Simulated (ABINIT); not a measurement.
# TaS2 (R3m): zone-centre phonons, part 3 of 3

Aim: the zone-centre modes of TaS2 (R3m).

ABINIT 10.8.3; DFT LDA, scalar-relativistic, plane waves, PseudoDojo norm-conserving pseudopotentials.

So far. Step 5 (Zone-centre response): The acoustic modes at Γ come out as far as 0.9 cm⁻¹ from zero, where they should vanish, a small numerical error. Step 6 (Zone-centre analysis): The rule moves no optical mode by more than 0.1 cm⁻¹. The relaxed cell has a = 3.267, c = 17.708 Å (conventional setting).

**7. Sum rules set otherwise (asr 0)**

Without the rule the raw error of the acoustic modes shows.

anaddb.abi

```
ddb_filepath "gamma_DDB"
output_file "anaddb.abo"
outdata_prefix "anaddb"
asr 0
chneut 0
enunit 2
eivec 1
nph1l 1
qph1l 0.0 0.0 0.0 1.0
```

mrgddb.in

```
gamma_DDB
merged
2
dfpt_gammao_DDB
gso_DDB
```

On the command line:

```console
> mrgddb < mrgddb.in > mrgddb.log
> OMP_NUM_THREADS=1 anaddb anaddb.abi > anaddb.log
```

anaddb.abo, the main output file:

```text
-outvars_anaddb: echo values of input variables ----------------------

 Miscellaneous information :
      enunit         2
       eivec         1
      chneut         0
 First list of wavevector (reduced coord.) :
       nph1l         1
       qph1l
                     0.00000000E+00  0.00000000E+00  0.00000000E+00    1.000E+00

================================================================================

 read the DDB information and perform some checks

  ==== Info on the Cryst% object ====
 Real(R)+Recip(G) space primitive vectors, cartesian coordinates (Bohr,Bohr^-1):
 R(1)=  3.0865148  1.7820002 11.1546277  G(1)=  0.1619950  0.0935279  0.0298830
 R(2)= -3.0865148  1.7820002 11.1546277  G(2)= -0.1619950  0.0935279  0.0298830
 R(3)=  0.0000000 -3.5640003 11.1546277  G(3)=  0.0000000 -0.1870557  0.0298830
 Unit cell volume ucvol=  3.6811409E+02 bohr^3
 Angles (23,13,12)=  3.05646913E+01  3.05646913E+01  3.05646913E+01 degrees
 Time-reversal symmetry is present
 Reduced atomic positions [iatom, xred, symbol]:
    1)    0.8333701  0.8333701  0.8333701  Ta
    2)    0.4123063  0.4123063  0.4123063   S
    3)    0.5873235  0.5873235  0.5873235   S

 DDB file with 3 blocks has been read.

================================================================================

 Treat the first list of vectors

  Phonon wavevector (reduced coordinates) :  0.00000  0.00000  0.00000
 Phonon energies in Hartree :
  -3.935174E-06 -3.935173E-06 -1.473183E-06  1.066076E-03  1.066076E-03
   1.351677E-03  1.351677E-03  1.609710E-03  1.818324E-03
 Phonon energies in meV     :
- -1.070815E-01 -1.070815E-01 -4.008736E-02  2.900941E+01  2.900941E+01
-  3.678102E+01  3.678102E+01  4.380244E+01  4.947910E+01
 Phonon frequencies in cm-1    :
- -8.636709E-01 -8.636706E-01 -3.233263E-01  2.339767E+02  2.339767E+02
-  2.966589E+02  2.966589E+02  3.532905E+02  3.990759E+02
 Phonon frequencies in Thz     :
- -2.589220E-02 -2.589219E-02 -9.693080E-03  7.014444E+00  7.014444E+00
-  8.893610E+00  8.893610E+00  1.059138E+01  1.196399E+01
 Phonon energies in Kelvin  :
- -1.242630E+00 -1.242629E+00 -4.651945E-01  3.366402E+02  3.366402E+02
-  4.268260E+02  4.268260E+02  5.083063E+02  5.741812E+02

 Eigendisplacements
 (will be given, for each mode : in cartesian coordinates
   for each atom the real part of the displacement vector,
   then the imaginary part of the displacement vector - absolute values smaller than 1.0d-7 are set to zero)
  Mode number    1   Energy   -3.935174E-06
 Attention : low frequency mode.
   (Could be unstable or acoustic mode)
-  1  0.00000000E+00 -1.49611863E-03  0.00000000E+00
-     0.00000000E+00  0.00000000E+00  0.00000000E+00
-  2  0.00000000E+00 -1.49613015E-03  0.00000000E+00
-     0.00000000E+00  0.00000000E+00  0.00000000E+00
-  3  0.00000000E+00 -1.49610898E-03  0.00000000E+00
-     0.00000000E+00  0.00000000E+00  0.00000000E+00
  Mode number    2   Energy   -3.935173E-06
 Attention : low frequency mode.
   (Could be unstable or acoustic mode)
-  1  1.49611863E-03  0.00000000E+00  0.00000000E+00
-     0.00000000E+00  0.00000000E+00  0.00000000E+00
-  2  1.49613015E-03  0.00000000E+00  0.00000000E+00
-     0.00000000E+00  0.00000000E+00  0.00000000E+00
-  3  1.49610898E-03  0.00000000E+00  0.00000000E+00
-     0.00000000E+00  0.00000000E+00  0.00000000E+00
  Mode number    3   Energy   -1.473183E-06
 Attention : low frequency mode.
   (Could be unstable or acoustic mode)
;  1  0.00000000E+00  0.00000000E+00  1.49612340E-03
;     0.00000000E+00  0.00000000E+00  0.00000000E+00
;  2  0.00000000E+00  0.00000000E+00  1.49610676E-03
;     0.00000000E+00  0.00000000E+00  0.00000000E+00
;  3  0.00000000E+00  0.00000000E+00  1.49610544E-03
;     0.00000000E+00  0.00000000E+00  0.00000000E+00
  Mode number    4   Energy    1.066076E-03
-  1  0.00000000E+00  1.84436735E-06  0.00000000E+00
-     0.00000000E+00  0.00000000E+00  0.00000000E+00
-  2  0.00000000E+00 -2.92988523E-03  0.00000000E+00
-     0.00000000E+00  0.00000000E+00  0.00000000E+00
-  3  0.00000000E+00  2.91951890E-03  0.00000000E+00
-     0.00000000E+00  0.00000000E+00  0.00000000E+00
  Mode number    5   Energy    1.066076E-03
-  1  1.84436735E-06  0.00000000E+00  0.00000000E+00
-     0.00000000E+00  0.00000000E+00  0.00000000E+00
-  2 -2.92988523E-03  0.00000000E+00  0.00000000E+00
-     0.00000000E+00  0.00000000E+00  0.00000000E+00
-  3  2.91951890E-03  0.00000000E+00  0.00000000E+00
-     0.00000000E+00  0.00000000E+00  0.00000000E+00
  Mode number    6   Energy    1.351677E-03
-  1  0.00000000E+00 -8.90688799E-04  0.00000000E+00
-     0.00000000E+00  0.00000000E+00  0.00000000E+00
-  2  0.00000000E+00  2.50703098E-03  0.00000000E+00
-     0.00000000E+00  0.00000000E+00  0.00000000E+00
-  3  0.00000000E+00  2.51910789E-03  0.00000000E+00
-     0.00000000E+00  0.00000000E+00  0.00000000E+00
  Mode number    7   Energy    1.351677E-03
-  1  8.90688799E-04  0.00000000E+00  0.00000000E+00
-     0.00000000E+00  0.00000000E+00  0.00000000E+00
-  2 -2.50703098E-03  0.00000000E+00  0.00000000E+00
-     0.00000000E+00  0.00000000E+00  0.00000000E+00
-  3 -2.51910789E-03  0.00000000E+00  0.00000000E+00
-     0.00000000E+00  0.00000000E+00  0.00000000E+00
  Mode number    8   Energy    1.609710E-03
;  1  0.00000000E+00  0.00000000E+00  8.90374688E-04
;     0.00000000E+00  0.00000000E+00  0.00000000E+00
;  2  0.00000000E+00  0.00000000E+00 -2.58912348E-03
;     0.00000000E+00  0.00000000E+00  0.00000000E+00
;  3  0.00000000E+00  0.00000000E+00 -2.43530399E-03
;     0.00000000E+00  0.00000000E+00  0.00000000E+00
  Mode number    9   Energy    1.818324E-03
;  1  0.00000000E+00  0.00000000E+00  2.34215449E-05
;     0.00000000E+00  0.00000000E+00  0.00000000E+00
;  2  0.00000000E+00  0.00000000E+00  2.85761114E-03
;     0.00000000E+00  0.00000000E+00  0.00000000E+00
;  3  0.00000000E+00  0.00000000E+00 -2.98978265E-03
;     0.00000000E+00  0.00000000E+00  0.00000000E+00

 Analysis of degeneracies and characters (maximum tolerance=1.00E-06 a.u.)
 For each vibration mode, or group of modes if degenerate,
 the characters are given for each symmetry operation (see the list in the log file).
 Symmetry characters of vibration mode #   1
        degenerate with vibration mode #   2
  2.0  0.0 -1.0  0.0 -1.0  0.0
 Symmetry characters of vibration mode #   3
  1.0  1.0  1.0  1.0  1.0  1.0
 Symmetry characters of vibration mode #   4
        degenerate with vibration mode #   5
  2.0  0.0 -1.0  0.0 -1.0 -0.0
 Symmetry characters of vibration mode #   6
        degenerate with vibration mode #   7
  2.0  0.0 -1.0  0.0 -1.0 -0.0
 Symmetry characters of vibration mode #   8
  1.0  1.0  1.0  1.0  1.0  1.0
 Symmetry characters of vibration mode #   9
  1.0  1.0  1.0  1.0  1.0  1.0
-
```

Wall time 0.5 s (1 thread of Arm Neoverse V1, shared host).

Zone-centre frequencies as printed; negative means imaginary. Modes:

| mode | frequency (cm⁻¹) |
| --- | --- |
| 1 | -0.86 |
| 2 | -0.86 |
| 3 | -0.32 |
| 4 | 234 |
| 5 | 234 |
| 6 | 296.7 |
| 7 | 296.7 |
| 8 | 353.3 |
| 9 | 399.1 |

**8. What came out**

* space group after relaxation: R3m
* volume per atom: 18.2 Å³
* highest optical zone-centre mode (no LO-TO term): 399.1 cm⁻¹
* lowest optical zone-centre mode: 234.0 cm⁻¹
* imaginary optical modes at the zone centre (no q mesh in this session): none

At the LDA level the optical modes of TaS2 (R3m) at the zone centre run from 234 to 399 cm⁻¹. These are harmonic frequencies at zero temperature: anharmonic shifts and linewidths and thermal expansion are left out. Spin-orbit coupling is left out, which can matter for the heavy elements here. In a metal the frequencies hang on the k mesh and the smearing, most of all near Kohn anomalies. The runs are without spin polarisation, although the cell has an odd electron count or an open d or f shell, so a magnetic state was not tested. The structure comes from a database and need not be the phase that is stable at ambient conditions.

[Host names and launcher messages were left out of these logs when they were recorded.]

[Logs are printed without paths, hosts, clocks, repeated set-up lines and the standing remarks that a program may print on its own settings, such as how far it seeks lower states.]

[Hosts, paths, dates, database ids (printed as entryN), source tags and the programs' standing remarks are cut or masked in the printed files.]
